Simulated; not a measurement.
# Magnetic state of BaCoSO from several starts, part 2 of 2

Does BaCoSO prefer parallel or opposed moments?

Plane-wave spin-polarised DFT; first run at LDA; each input names its own settings.

So far, largest site moment (μB): step 2 (order 1, typed as ferro ++) 2.18; step 3 (start 2: antiferro +−) 1.92; step 4 (run 3 (antiferro q=(0,1/2,0) +−+−)) 1.81.

## Step 5: Start 4: antiferro q=(0,1/2,0) +−−+

Level of this step: LDA; plane-wave spin-polarised DFT, collinear, default PAW files, self-consistent single point.

A self-consistent run from these starting moments shows which magnetic state they lead to.

The cell is doubled to 16 atoms to hold this order.

File input.yaml:

```yaml
crystal:
  lattice:
    - [2.01771, -6.456897, 0.0]
    - [4.03542, 12.913794, 0.0]
    - [0.0, 0.0, 6.179544]
  atoms:
    - { symbol: Ba, position: [0.613622, 0.193189, 0.25] }
    - { symbol: Ba, position: [0.613622, 0.693189, 0.25] }
    - { symbol: Ba, position: [0.386378, 0.306811, 0.75] }
    - { symbol: Ba, position: [0.386378, 0.806811, 0.75] }
    - { symbol: Co, position: [0.905639, 0.0471805, 0.25], spin: 3.0 }
    - { symbol: Co, position: [0.905639, 0.5471805, 0.25], spin: -3.0 }
    - { symbol: Co, position: [0.094361, 0.4528195, 0.75], spin: -3.0 }
    - { symbol: Co, position: [0.094361, 0.9528195, 0.75], spin: 3.0 }
    - { symbol: S, position: [0.309567, 0.3452165, 0.25] }
    - { symbol: S, position: [0.309567, 0.8452165, 0.25] }
    - { symbol: S, position: [0.690433, 0.1547835, 0.75] }
    - { symbol: S, position: [0.690433, 0.6547835, 0.75] }
    - { symbol: O, position: [0.0, 0.0, 0.5] }
    - { symbol: O, position: [0.0, 0.5, 0.5] }
    - { symbol: O, position: [0.0, 0.0, 0.0] }
    - { symbol: O, position: [0.0, 0.5, 0.0] }
magnetization:
  spin_polarized: true
kpoints:
  mp_grid: { grid: [6, 3, 4] }
hamiltonian:
  xc: lda
scf:
  occupations: { method: fermi_dirac, width: 0.05 }
  lower_state_search: "off"
checkpoint:
  write: ground.run
  compress: false
  write_wavefunctions: false
  write_every: 100000
```

Command:

```
$ dft run input.yaml --threads 4 --pin off --max-ram 8192MiB --backend cpu --events-out ev --progress --plain --runs-dir out
```

Numbers of over 12 decimals in the logs are rounded to 6 here.

Output:

```text
[...]
Crystal: 16 atoms, lattice volume = 322.032 Å³
Basis set: ecut = 420 eV, 6297 PW (Γ)
Bands: 101, of which v1, the nominal top of the filled ones, is band 78 counted from 1 (77 counted from 0)
Symmetry: 4 space group operations
[...]
k-points: 30 of 72
[...]
Starting moments: Σ|m| = 12 μB on 4 of 16 sites
[...]
Free energy (F): -49080.901598 eV
[...]
Internal energy: -49080.792454 eV  (E = F + TS)
E sigma→0 (E₀):  -49080.847026 eV
Entropy (-TS):   -0.109144 eV (-6.822 meV/atom)
Fermi energy:    8.806949 eV
[...]
[key lines of the parts left out:]
SCF converged after 15 iterations
Magnetization: 0.0000 μB (78.0000 up, 78.0000 down)
```

The job ended after 36 s (4 threads of Arm Neoverse V1, shared host; peak memory 1.8 GiB).

The run ends antiferromagnetic, with moments up to 2.03 μB, 5.79 meV an atom above the first run in free energy.

## Step 6: Run 5 (antiferro q=(1/2,1/2,0) +−−+)

The density is converged from the given moments; the state reached depends on that start.

This order needs a doubled cell of 16 atoms.

This run holds the same structure in another cell (a 6.765 → 13.530 Å, b 13.530 → 4.035 Å, γ 145.3 → 72.6°).

File input.yaml:

```yaml
crystal:
  lattice:
    - [4.03542, -12.913794, 0.0]
    - [4.03542, 0.0, 0.0]
    - [0.0, 0.0, 6.179544]
  atoms:
    - { symbol: Ba, position: [0.113622, 0.386378, 0.25] }
    - { symbol: Ba, position: [0.613622, 0.386378, 0.25] }
    - { symbol: Ba, position: [0.886378, 0.613622, 0.75] }
    - { symbol: Ba, position: [0.386378, 0.613622, 0.75] }
    - { symbol: Co, position: [0.405639, 0.094361, 0.25], spin: 3.0 }
    - { symbol: Co, position: [0.905639, 0.094361, 0.25], spin: -3.0 }
    - { symbol: Co, position: [0.594361, 0.905639, 0.75], spin: -3.0 }
    - { symbol: Co, position: [0.094361, 0.905639, 0.75], spin: 3.0 }
    - { symbol: S, position: [0.809567, 0.690433, 0.25] }
    - { symbol: S, position: [0.309567, 0.690433, 0.25] }
    - { symbol: S, position: [0.190433, 0.309567, 0.75] }
    - { symbol: S, position: [0.690433, 0.309567, 0.75] }
    - { symbol: O, position: [0.0, 0.0, 0.5] }
    - { symbol: O, position: [0.5, 0.0, 0.5] }
    - { symbol: O, position: [0.0, 0.0, 0.0] }
    - { symbol: O, position: [0.5, 0.0, 0.0] }
magnetization:
  spin_polarized: true
kpoints:
  mp_grid: { grid: [3, 6, 4] }
hamiltonian:
  xc: lda
scf:
  occupations: { method: fermi_dirac, width: 0.05 }
  lower_state_search: "off"
checkpoint:
  write: ground.run
  compress: false
  write_wavefunctions: false
  write_every: 100000
```

Output:

```text
[...]
Crystal: 16 atoms, lattice volume = 322.032 Å³
Basis set: ecut = 420 eV, 6311 PW (Γ)
Bands: 101, of which v1, the nominal top of the filled ones, is band 78 counted from 1 (77 counted from 0)
Symmetry: 8 space group operations
[...]
k-points: 24 of 72
[...]
Starting moments: Σ|m| = 12 μB on 4 of 16 sites
[...]
Free energy (F): -49081.035355 eV
[...]
Internal energy: -49080.944105 eV  (E = F + TS)
E sigma→0 (E₀):  -49080.989730 eV
Entropy (-TS):   -0.091250 eV (-5.703 meV/atom)
Fermi energy:    8.905718 eV
[...]
[key lines of the parts left out:]
SCF converged after 16 iterations
Magnetization: 0.0000 μB (78.0000 up, 78.0000 down)
```

Wall time 32 s (4 threads); peak memory 1.6 GiB.

The run ends antiferromagnetic, with moments up to 1.94 μB, 2.57 meV an atom below the first run in free energy.

## Step 7: Order 6, typed as antiferro q=(1/2,1/2,0) +−+−

The cell is doubled to 16 atoms to hold this order.

input.yaml, as its differences from that of step 6:

```diff
@@ -12,4 +12,4 @@
     - { symbol: Co, position: [0.905639, 0.094361, 0.25], spin: -3.0 }
-    - { symbol: Co, position: [0.594361, 0.905639, 0.75], spin: -3.0 }
-    - { symbol: Co, position: [0.094361, 0.905639, 0.75], spin: 3.0 }
+    - { symbol: Co, position: [0.594361, 0.905639, 0.75], spin: 3.0 }
+    - { symbol: Co, position: [0.094361, 0.905639, 0.75], spin: -3.0 }
     - { symbol: S, position: [0.809567, 0.690433, 0.25] }
```

Output:

```text
[...]
Crystal: 16 atoms, lattice volume = 322.032 Å³
Basis set: ecut = 420 eV, 6311 PW (Γ)
Bands: 101, of which v1, the nominal top of the filled ones, is band 78 counted from 1 (77 counted from 0)
Symmetry: 8 space group operations
[...]
k-points: 24 of 72
[...]
Starting moments: Σ|m| = 12 μB on 4 of 16 sites
[...]
Free energy (F): -49080.940299 eV
[...]
Internal energy: -49080.833952 eV  (E = F + TS)
E sigma→0 (E₀):  -49080.887125 eV
Entropy (-TS):   -0.106347 eV (-6.647 meV/atom)
Fermi energy:    8.749160 eV
[...]
[key lines of the parts left out:]
SCF converged after 15 iterations
Magnetization: 0.0000 μB (78.0000 up, 78.0000 down)
```

It took 31 s on 4 threads; peak memory 1.6 GiB; 2 min of CPU time.

The run ends antiferromagnetic, with moments up to 2.13 μB, 3.37 meV an atom above the first run in free energy.

## Step 8: Ranking

Lowest of the starts tried; no proof of the ground state. Ranking, by row:

| typed order | final state | order kept | energy over the lowest (meV an atom) | energy (meV a magnetic atom) | largest moment (μB) | net moment (μB a cell) | atoms |
| --- | --- | --- | --- | --- | --- | --- | --- |
| antiferro q=(1/2,1/2,0) +--+ | antiferromagnetic | yes | 0 | 0 | 1.941 | 0 | 16 |
| antiferro +- | antiferromagnetic | yes | 0.405 | 1.621 | 1.924 | 0 | 8 |
| ferro ++ | ferromagnetic | yes | 2.566 | 10.27 | 2.176 | 5.965 | 8 |
| antiferro q=(1/2,1/2,0) +-+- | antiferromagnetic | yes | 5.941 | 23.76 | 2.128 | 0 | 16 |
| antiferro q=(0,1/2,0) +--+ | antiferromagnetic | yes | 8.36 | 33.44 | 2.028 | 0 | 16 |
| antiferro q=(0,1/2,0) +-+- | antiferromagnetic | yes | 11.38 | 45.53 | 1.809 | 0 | 16 |

## Step 9: Do the couplings give these energies?

Couplings from a run on the lowest state (constrained moments), the nearest shells, then any above a tenth of the largest J:

| pair | distance (Å) | mean J (meV) | range within the shell (meV) |
| --- | --- | --- | --- |
| Co–Co | 3.94 | 14.4 | 0 |
| Co–Co | 4.04 | 8.97 | 0 |
| Co–Co | 5.46 | 0.511 | 0 |
| Co–Co | 5.64 | -3.37 | 0 |
| Co–Co | 6.18 | -0.672 | 0 |
| Co–Co | 6.76 | 0.341 | 0 |
| Co–Co | 7.38 | 0.0662 | 0 |
| Co–Co | 7.90 | 0.160 | 0 |
| Co–Co | 8.07 | -3.96 | 0 |

With E = −Σ J e·e over ordered pairs, summed pair by pair out to 11.78 Å, the orders cost (meV a magnetic atom):

| typed order | self-consistent | from the couplings |
| --- | --- | --- |
| antiferro q=(1/2,1/2,0) +--+ | 0.0 | 0.0 |
| antiferro +- | 1.6 | 2.1 |
| ferro ++ | 10.3 | -34.9 |
| antiferro q=(1/2,1/2,0) +-+- | 23.8 | -25.1 |
| antiferro q=(0,1/2,0) +--+ | 33.4 | -19.9 |
| antiferro q=(0,1/2,0) +-+- | 45.5 | 63.8 |

## Step 10: What came out

| Item | Value |
| --- | --- |
| lowest state found | antiferromagnetic (typed antiferro q=(1/2,1/2,0) +−−+) |
| largest site moment in that state | 1.94 μB |
| net moment a cell in that state | 0 μB |
| next state | antiferromagnetic, 1.62 meV a magnetic atom higher |

**Reading.** Of the runs that finished, the antiferromagnetic state from the start «antiferro q=(1/2,1/2,0) +−−+» lies lowest, with moments up to 1.94 μB, 1.6 meV a magnetic atom below the next, another antiferromagnetic state. The two lowest states lie so close that the mesh, the functional or spin–orbit coupling could swap them. A coupling run on the lowest state with moments reads a negative rotation (-159 meV a cell at q = (0.25, 0.25, 0.00) of its cell, a point of a coarse mesh), so another order, collinear or not, may lie lower; for orders in the ranking the self-consistent energies outweigh this reading. The couplings rank the orders otherwise than the self-consistent runs; why was not tested. These are free energies at a smearing of 0.05 eV; extrapolated to zero width the step to the next state is 1.15 meV a magnetic atom.

What this leaves open: Only free energies at a smearing of 0.05 eV are compared; with states at the Fermi level the differences shift at zero width. Only 6 distinct collinear end states were compared; further patterns, canted and longer-period orders are not in the ranking. Computed site moments are spin alone, inside a sphere; measured ones hold the orbital part as well. The cell is a computed entry of a database, at its computed volume; whether it is the phase that this substance takes at low temperature was not checked, so the results belong to this structure alone. The program's own search for lower states was off in the run that this rests on. This state has no gap, for one spin at least. Whether the real crystal is a metal was not checked: correlation or a distortion that this level or cell lacks can open a gap in such compounds.

Comparison with the measured values:

| quantity | measured | LDA |
| --- | --- | --- |
| moment (Co) (μB) | 2.75 | 1.94 (-29.4 %) |

Measured values from arxiv:1911.03076 (2019).

**Verdict.** The moment is off by -29.4 %. No cell relaxation is part of this session.

[Logs and program files are shortened in this print: banners, set-up blocks, solver, clock and traceback lines can be left out without a mark of their own.]

[Logs are printed without paths, hosts, clocks, repeated set-up lines and the standing remarks that a program may print on its own settings, such as how far it seeks lower states.]

[Hosts, paths, dates, database ids (printed as entryN), source tags and the programs' standing remarks are cut or masked in the printed files.]

[Where a cell is said to come from a database of computed structures, the database is the Materials Project.]
